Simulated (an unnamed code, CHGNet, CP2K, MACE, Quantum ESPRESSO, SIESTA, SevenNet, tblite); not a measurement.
## CP2K on Mg2+ BF4- in dimethyl sulfoxide and 1,3-dioxolane at 400 K (73 atoms): settings against a plane-wave reference

How do the settings of CP2K change the result for Mg2+ BF4- in dimethyl sulfoxide and 1,3-dioxolane at 400 K (73 atoms)? A plane-wave run serves as the yardstick.

Calculated with CP2K 2026.2; the method is named at each step.

## (1) Starting point

The cell holds 73 atoms: 11 C, 6 O, 30 H, 4 S, 4 B, 16 F and 2 Mg. Its edges and angles: a = 9.474 Å, b = 9.474 Å, c = 9.474 Å, α = 90.0°, β = 90.0°, γ = 90.0°. 4 dimethyl sulfoxide, 1 1,3-dioxolane, 2 Mg2+, 4 BF4- placed at random, at 1.53 g/cm³; overlaps pushed apart, then 10 ps at 550 K with stiff harmonic cages for PF6 and BF4 with UFF radii; divalent ions of Li, Roberts, Chakravorty and Merz (J. Chem. Theory Comput. 9, 2733 (2013)); MMFF94 bonds, angles, torsions, charges and radii (Halgren, J. Comput. Chem. 17, 490 (1996)) in harmonic and 12-6 forms; charges of ions scaled by 0.8. Snapshot after 30 ps at 400 K and fixed volume. Then every atom was moved at random, 0.03 Å r.m.s. a Cartesian component (hydrogen 0.6 of that).

The yardstick, on the same geometry:

| Quantity | Value |
| --- | --- |
| method | Kohn-Sham DFT, PBE, SSSP efficiency 1.3.0 pseudopotentials, plane waves (Quantum ESPRESSO 7.5); sssp-pbe-1.3.0-efficiency, cutoffs 60/480 Ry, Γ point |
| r.m.s. force component | 1.636 eV/Å |
| longest force | 7.959 eV/Å |
| pressure | 4.313 GPa |
| gap (highest filled to lowest empty level) | 4.215 eV |
| time | 97 s on 2 MPI ranks of Arm Neoverse V2, shared host |
| CPU time | 3.2 min |

## (2) PBE, DZVP-MOLOPT-SR, 800/50 Ry, OT DIIS

Method: Kohn-Sham DFT, PBE, GTH-PBE pseudopotentials, Gaussian and plane waves, DZVP-MOLOPT-SR-GTH, orbital transformation.

Input file input.inp:

```
&GLOBAL
  PROJECT cell
  RUN_TYPE ENERGY_FORCE
  PRINT_LEVEL LOW
&END GLOBAL
&FORCE_EVAL
  METHOD QS
  STRESS_TENSOR ANALYTICAL
  &DFT
    BASIS_SET_FILE_NAME BASIS_MOLOPT
    POTENTIAL_FILE_NAME GTH_POTENTIALS
    &MGRID
      CUTOFF 800
      REL_CUTOFF 50
      NGRIDS 5
    &END MGRID
    &QS
      EPS_DEFAULT 1.0E-12
    &END QS
    &SCF
      SCF_GUESS ATOMIC
      EPS_SCF 1.0E-06
      MAX_SCF 30
      &OT
        MINIMIZER DIIS
        PRECONDITIONER FULL_ALL
        ENERGY_GAP 0.001
      &END OT
      &OUTER_SCF
        EPS_SCF 1.0E-06
        MAX_SCF 8
      &END OUTER_SCF
      &PRINT
        &RESTART OFF
        &END RESTART
      &END PRINT
    &END SCF
    &XC
      &XC_FUNCTIONAL PBE
      &END XC_FUNCTIONAL
    &END XC
    &PRINT
      &MULLIKEN ON
      &END MULLIKEN
      &LOWDIN ON
      &END LOWDIN
      &HIRSHFELD ON
      &END HIRSHFELD
      &MO_CUBES
        NHOMO 1
        NLUMO 4
        WRITE_CUBE F
      &END MO_CUBES
    &END PRINT
  &END DFT
  &SUBSYS
    &CELL
      A 9.47375 0.00000 0.00000
      B 0.00000 9.47375 0.00000
      C 0.00000 0.00000 9.47375
    &END CELL
    &TOPOLOGY
      COORD_FILE_NAME structure.xyz
      COORD_FILE_FORMAT XYZ
    &END TOPOLOGY
    &KIND C
      BASIS_SET DZVP-MOLOPT-SR-GTH-q4
      POTENTIAL GTH-PBE-q4
    &END KIND
    &KIND O
      BASIS_SET DZVP-MOLOPT-SR-GTH-q6
      POTENTIAL GTH-PBE-q6
    &END KIND
    &KIND H
      BASIS_SET DZVP-MOLOPT-SR-GTH-q1
      POTENTIAL GTH-PBE-q1
    &END KIND
    &KIND S
      BASIS_SET DZVP-MOLOPT-SR-GTH-q6
      POTENTIAL GTH-PBE-q6
    &END KIND
    &KIND B
      BASIS_SET DZVP-MOLOPT-SR-GTH-q3
      POTENTIAL GTH-PBE-q3
    &END KIND
    &KIND F
      BASIS_SET DZVP-MOLOPT-SR-GTH-q7
      POTENTIAL GTH-PBE-q7
    &END KIND
    &KIND Mg
      BASIS_SET DZVP-MOLOPT-SR-GTH-q10
      POTENTIAL GTH-PBE-q10
    &END KIND
  &END SUBSYS
  &PRINT
    &FORCES ON
    &END FORCES
    &STRESS_TENSOR ON
    &END STRESS_TENSOR
  &END PRINT
&END FORCE_EVAL
```

Input file structure.xyz:

```xyz
73

C 1.13761 5.88803 4.98765
C 2.23599 5.76667 3.87571
O 1.49742 5.02753 2.92578
C 0.36711 5.81035 2.99371
O 0.02899 6.40255 4.25277
H 1.27981 6.47919 5.77937
H 0.64545 4.89480 5.34954
H 2.97343 5.10465 4.35840
H 2.66241 6.66118 3.47488
H 0.41050 6.60860 2.15641
H 8.97789 5.11980 2.76378
C 7.14444 7.54300 1.20866
S 7.51988 6.71964 8.99210
C 8.18883 8.17708 8.30801
O 6.26461 6.36939 8.44935
H 6.69690 6.78292 1.70869
H 8.11891 7.79036 1.58240
H 6.51661 8.34798 0.88589
H 7.46863 9.01806 8.17225
H 9.09499 8.45561 8.64906
H 8.47872 7.83650 7.21360
C 0.33404 0.47037 4.85511
S 1.94382 1.46303 4.54361
C 2.00303 2.21733 6.19498
O 1.66729 2.52580 3.56706
H 0.52485 9.18186 5.60495
H 9.08343 1.24551 5.32993
H 0.04794 9.38072 3.99281
H 2.01990 3.19559 6.21592
H 0.97267 2.04624 6.61741
H 2.75781 1.65127 6.88060
C 5.45953 1.71778 5.85250
S 4.89395 3.39179 5.63148
C 6.57668 3.95245 5.04761
O 4.66753 3.87761 7.03691
H 4.92957 1.06362 5.05936
H 6.57620 1.55900 5.95330
H 5.13165 1.32661 6.89272
H 6.43684 5.03994 4.91536
H 7.37143 3.90442 5.87211
H 7.01181 3.46123 4.10630
C 3.76525 9.40459 1.93378
S 3.30388 0.69784 0.29482
C 4.96121 1.22069 9.45651
O 2.34191 1.78097 0.64838
H 4.41183 0.67813 2.52049
H 2.82157 9.14207 2.46801
H 4.24149 8.47171 1.51571
H 4.88561 2.06859 8.70230
H 5.49392 1.66558 0.87897
H 5.57435 0.47861 8.97894
B 4.28820 7.61595 6.10896
F 3.18650 7.99878 5.21018
F 4.34798 6.28460 6.39355
F 3.84956 8.01697 7.49430
F 5.52623 7.99954 5.68122
[... 13 atom lines left out ...]
F 2.65256 5.37541 8.29133
F 0.49159 5.21274 7.64295
Mg 4.68354 5.45129 8.08509
Mg 1.94420 3.42400 1.94496
```

Launch:

```bash
$ OMP_NUM_THREADS=1 mpirun -np 4 cp2k.psmp -i input.inp > output.txt
```

Numbers of over 12 decimals in the logs are rounded to 6 here.

Output:

```text
CP2K| version string:                                       CP2K version 2026.2
 CP2K| Input file name                                                 input.inp
 GLOBAL| Basis set file name                                        BASIS_MOLOPT
 GLOBAL| Potential file name                                      GTH_POTENTIALS
 GLOBAL| Run type                                                   ENERGY_FORCE
 GLOBAL| Total number of message passing processes                             4
 GLOBAL| Number of threads for this process                                    1
 TOTAL NUMBERS AND MAXIMUM NUMBERS
  Total number of            - Atomic kinds:                                   7
                             - Atoms:                                         73
                             - Shell sets:                                    73
                             - Shells:                                       305
                             - Primitive Cartesian functions:                361
                             - Cartesian basis functions:                    742
                             - Spherical basis functions:                    701
  Maximum angular momentum of- Orbital basis functions:                        2
                             - Local part of the GTH pseudopotential:          2
                             - Non-local part of the GTH pseudopotential:      2
 SCF PARAMETERS         Density guess:                                    ATOMIC
                        max_scf:                                              30
                        eps_scf:                                        1.00E-06
                        Outer loop SCF in use
                        eps_scf                                         1.00E-06
                        max_scf                                                8
 Extrapolation method: initial_guess
 Number of electrons:                                                        278
[... lines left out ...]
  Step     Update method      Convergence         Total energy    Change
[... lines left out ...]
  Total energy:                                              -743.894806
[... lines left out ...]
  stepsize       :    0.15000000                  energy_gap     :    0.00100000
  eps_taylor     :   0.10000E-15                  max_taylor     :             4
  ----------------------------------- OT ---------------------------------------
  Step     Update method      Convergence         Total energy    Change
[...]
4 OT DIIS     0.15E+00     0.00000140      -743.8949168774 -4.40E-07
     5 OT DIIS     0.15E+00     0.00000059      -743.8949168838 -6.43E-09
  *** SCF run converged in     5 steps ***
  Electronic density on regular grids:       -277.9999999844        0.0000000156
  Core density on regular grids:              277.9999999999       -0.0000000001
  Total charge density on r-space grids:        0.0000000154
  Total charge density g-space grids:           0.0000000154
  Overlap energy of the core charge distribution:               2.42249e-05
  Self energy of the core charge distribution:              -1880.804853
  Core Hamiltonian energy:                                    542.466677
  Hartree energy:                                             751.970590
  Exchange-correlation energy:                               -157.527356
  Total energy:                                              -743.894917
  outer SCF iter =    2 RMS gradient =   0.59E-06 energy =       -743.8949168838
  outer SCF loop converged in   2 iterations or   35 steps
 !-----------------------------------------------------------------------------!
                     Mulliken Population Analysis
 #  Atom  Element  Kind  Atomic population                           Net charge
       1     C        1          4.040773                             -0.040773
       2     C        1          4.043551                             -0.043551
       3     O        2          6.203118                             -0.203118
[...]
# Total charge                            278.000000                  0.000000
 !-----------------------------------------------------------------------------!
 !-----------------------------------------------------------------------------!
                           Hirshfeld Charges
  #Atom  Element  Kind  Ref Charge     Population                    Net charge
      1       C      1       4.000          4.467                        -0.467
      2       C      1       4.000          4.399                        -0.399
      3       O      2       6.000          5.999                         0.001
[...]
72       Mg     7      10.000         11.325                        -1.325
     73       Mg     7      10.000         11.589                        -1.589
  Total Charge                                                           -0.000
 !-----------------------------------------------------------------------------!
 LOWDIN POPULATION ANALYSIS
 #  Atom  Element  Kind  Atomic population                           Net charge
[...]
72     Mg       7          8.954999                              1.045001
      73     Mg       7          8.955352                              1.044648
 # Total charge                            278.000000                  0.000000
  Eigenvalues of the occupied subspace spin            1
      -2.76328600     -2.74831084     -1.54023543     -1.54006691
      -1.53917912     -1.52571201     -1.52457412     -1.52375865
      -0.94967382     -0.94759485     -0.93035566     -0.90898116
[...]
-0.05998355     -0.05802711     -0.04919228     -0.03865735
      -0.01879835     -0.01691650     -0.01529435
 Fermi Energy [eV] :   -0.416181
  Using OT eigensolver for additional unoccupied orbitals spin            1
  Lowest Eigenvalues of the unoccupied subspace spin            1
 OT| Eigensolver reached convergence in 273 iterations
       0.14122423      0.14992535      0.16382092      0.16787894
 HOMO - LUMO gap [eV] :    4.259087
 ENERGY| Total FORCE_EVAL ( QS ) energy [hartree]           -743.894917
 FORCES| Atomic forces [hartree/bohr]
 FORCES|   Atom     x               y               z               |f|
 FORCES|      1 -2.66814036E-02 -5.99711085E-02 -4.20191012E-02   7.79361022E-02
 FORCES|      2  1.67338180E-02 -4.04130124E-02  7.69747282E-02   8.85344058E-02
 FORCES|      3  1.07408402E-02  2.57695467E-02  2.46834028E-02   3.72653399E-02
[...]
FORCES|     72 -3.23395302E-02 -1.84143201E-02 -1.15910314E-02   3.89779990E-02
 FORCES|     73 -1.86274674E-02  9.61858186E-03 -5.78931036E-02   6.15719993E-02
 FORCES| Sum    -2.49899800E-02  9.96696057E-03 -4.00581641E-02
 FORCES| Total atomic force                                       4.82544912E-02
 STRESS| Analytical stress tensor [bar]
 STRESS|                        x                   y                   z
 STRESS|      x        5.32378697688E+04   1.43987761629E+03   1.31156065388E+04
 STRESS|      y        1.43987761629E+03   7.42553426467E+04  -6.38566604798E+03
 STRESS|      z        1.31156065388E+04  -6.38566604798E+03   3.13151797054E+04
 STRESS| 1/3 Trace                                             5.29361307070E+04
```

Banners, paths, timers and routine set-up lines are dropped from the logs unmarked, and long logs keep their key lines alone; longer cuts are marked.

Numbers from this run, and their distance from the reference:

```
r.m.s. force component                           : 1.741 eV/Å
r.m.s. difference of force components            : 213.6 meV/Å
longest difference of force vectors              : 1871 meV/Å
force difference over r.m.s. force               : 13.06 %
slope of forces against the reference's          : 1.058
correlation of force components                  : 0.994
gap (highest filled to lowest empty level) : 4.259 eV
gap difference                                   : 0.0444 eV
pressure                                         : 5.294 GPa
pressure difference                              : 0.9809 GPa
```

Length of the force difference by element (eV/Å):

| element | atoms | mean | most |
| --- | --- | --- | --- |
| B | 4 | 0.23 | 0.34 |
| C | 11 | 0.19 | 0.52 |
| F | 16 | 0.26 | 0.49 |
| H | 30 | 0.066 | 0.19 |
| Mg | 2 | 1.6 | 1.9 |
| O | 6 | 0.33 | 0.53 |
| S | 4 | 0.57 | 0.78 |

The surroundings of Mg72, one of the 2 Mg atoms, nearest first, numbered as they follow in the input and with coordinates relative to it.

| atom | x | y | z | distance (Å) | Mulliken charge (e) | Fx | Fy | Fz (eV/Å) |
| --- | --- | --- | --- | --- | --- | --- | --- | --- |
| Mg72 | 0.00 | 0.00 | 0.00 | 0.00 | 1.31 | -1.66 | -0.95 | -0.60 |
| O15 | 1.58 | 0.92 | 0.36 | 1.86 | -0.49 | -5.33 | -0.18 | -3.29 |
| O35 | -0.02 | -1.57 | -1.05 | 1.89 | -0.58 | 0.19 | -0.52 | 0.84 |
| F54 | -0.34 | 0.83 | -1.69 | 1.92 | -0.27 | -0.27 | -3.10 | -1.90 |
| F59 | 0.47 | -0.84 | 1.72 | 1.98 | -0.35 | 1.69 | -1.71 | 0.44 |
| F70 | -2.03 | -0.08 | 0.21 | 2.04 | -0.30 | 2.36 | -0.95 | -1.17 |
| F55 | -0.83 | 2.57 | -0.59 | 2.76 | -0.37 | 0.83 | 1.04 | -1.06 |
| F60 | -0.93 | 0.19 | 2.77 | 2.93 | -0.23 | -1.57 | 2.66 | 2.16 |
| B52 | -0.40 | 2.16 | -1.98 | 2.96 | 0.43 | -2.28 | 2.58 | 1.14 |

Forces lie 13 % from the reference's.

The difference per atom is largest on Mg (1.6 eV/Å on average, against 0.57 on S). The forces add up to 2.5 eV/Å instead of zero, usually a sign of too coarse a grid.

## (3) GFN1-xTB, OT DIIS

Method: GFN1-xTB tight binding (the program's own implementation), orbital transformation.

Input file input.inp:

```
&GLOBAL
  PROJECT cell
  RUN_TYPE ENERGY_FORCE
  PRINT_LEVEL LOW
&END GLOBAL
&FORCE_EVAL
  METHOD QS
  STRESS_TENSOR ANALYTICAL
  &DFT
    &QS
      METHOD XTB
      &XTB
        GFN_TYPE 1
        DO_EWALD T
        CHECK_ATOMIC_CHARGES F
      &END XTB
    &END QS
    &SCF
      SCF_GUESS ATOMIC
      EPS_SCF 1.0E-06
      MAX_SCF 30
      &OT
        MINIMIZER DIIS
        PRECONDITIONER FULL_SINGLE_INVERSE
      &END OT
      &OUTER_SCF
        EPS_SCF 1.0E-06
        MAX_SCF 8
      &END OUTER_SCF
      &PRINT
        &RESTART OFF
        &END RESTART
      &END PRINT
    &END SCF
    &PRINT
      &MULLIKEN ON
      &END MULLIKEN
      &MO_CUBES
        NHOMO 1
        NLUMO 4
        WRITE_CUBE F
      &END MO_CUBES
    &END PRINT
  &END DFT
  &SUBSYS
    &CELL
      A 9.47375 0.00000 0.00000
      B 0.00000 9.47375 0.00000
      C 0.00000 0.00000 9.47375
    &END CELL
    &TOPOLOGY
      COORD_FILE_NAME structure.xyz
      COORD_FILE_FORMAT XYZ
    &END TOPOLOGY
  &END SUBSYS
  &PRINT
    &FORCES ON
    &END FORCES
    &STRESS_TENSOR ON
    &END STRESS_TENSOR
  &END PRINT
&END FORCE_EVAL
```

structure.xyz is that of step 2.

Launch:

```bash
$ OMP_NUM_THREADS=1 cp2k.psmp -i input.inp > output.txt
```

Output:

```text
CP2K| version string:                                       CP2K version 2026.2
 CP2K| Input file name                                                 input.inp
 GLOBAL| Basis set file name                                           BASIS_SET
 GLOBAL| Potential file name                                           POTENTIAL
 GLOBAL| Run type                                                   ENERGY_FORCE
 GLOBAL| Total number of message passing processes                             1
 GLOBAL| Number of threads for this process                                    1
[... lines left out ...]
 Number of electrons:                                                        262
[... lines left out ...]
  Step     Update method      Convergence         Total energy    Change
[... lines left out ...]
  *** SCF run converged in    21 steps ***
[... lines left out ...]
  Total energy:                                              -172.436729
[... lines left out ...]
  outer SCF loop converged in   1 iterations or   21 steps
[... lines left out ...]
      -0.43122975     -0.42727912     -0.42689215     -0.42210523
      -0.41296875     -0.40942045     -0.40680420     -0.40309531
      -0.39914135     -0.39673463     -0.39155845
 Fermi Energy [eV] :  -10.654847
 ENERGY| Total FORCE_EVAL ( QS ) energy [hartree]           -172.436729
 FORCES| Atomic forces [hartree/bohr]
 FORCES|   Atom     x               y               z               |f|
 FORCES|      1 -3.67439111E-02 -5.01393771E-02 -4.20413435E-02   7.50436320E-02
 FORCES|      2  7.56005142E-03 -4.47348875E-02  6.13716010E-02   7.63206259E-02
 FORCES|      3  1.28464282E-02  2.30281903E-02  2.20320264E-02   3.43618750E-02
[...]
FORCES|     72 -1.28059581E-02  1.95226441E-03  8.50061398E-03   1.54940097E-02
 FORCES|     73 -5.03259610E-03 -6.74467076E-03 -2.55739325E-02   2.69229202E-02
 FORCES| Sum    -2.22651758E-15  2.89872293E-15  3.73659437E-15
 FORCES| Total atomic force                                       5.22705583E-15
 STRESS| Analytical stress tensor [bar]
 STRESS|                        x                   y                   z
 STRESS|      x       -2.98686842896E+03   3.20374166899E+03   1.07123083733E+04
 STRESS|      y        3.20374166899E+03   1.78799397035E+04  -8.05412210151E+03
 STRESS|      z        1.07123083733E+04  -8.05412210151E+03  -2.29625150890E+04
 STRESS| 1/3 Trace                                            -2.68981460482E+03
```

Numbers from this run, and their distance from the reference:

- r.m.s. force component: 1.531 eV/Å
- r.m.s. difference of force components: 289.8 meV/Å
- longest difference of force vectors: 1043 meV/Å
- force difference over r.m.s. force: 17.72 %
- slope of forces against the reference's: 0.9224
- correlation of force components: 0.9854
- pressure: -0.269 GPa
- pressure difference: -4.582 GPa

Against the first run (13 %), the force difference from the reference is 18 % (21 SCF steps against 35); the model has changed, so this is no error of the program alone.

[end of part 1 of 3]

[Also dropped from logs without a mark: logging warnings of Python, and SIESTA's first energy breakdown and zero terms.]

[Logs are printed without paths, hosts, clocks, repeated set-up lines and the standing remarks that a program may print on its own settings, such as how far it seeks lower states.]

[Hosts, paths, dates, database ids (printed as entryN), source tags and the programs' standing remarks are cut or masked in the printed files.]

[The MMFF94 radii named for the starting cell were scaled by 0.96; in molecules described by MMFF94, hydrogen bound to N, O or S took a small fixed 12-6 site in their place.]
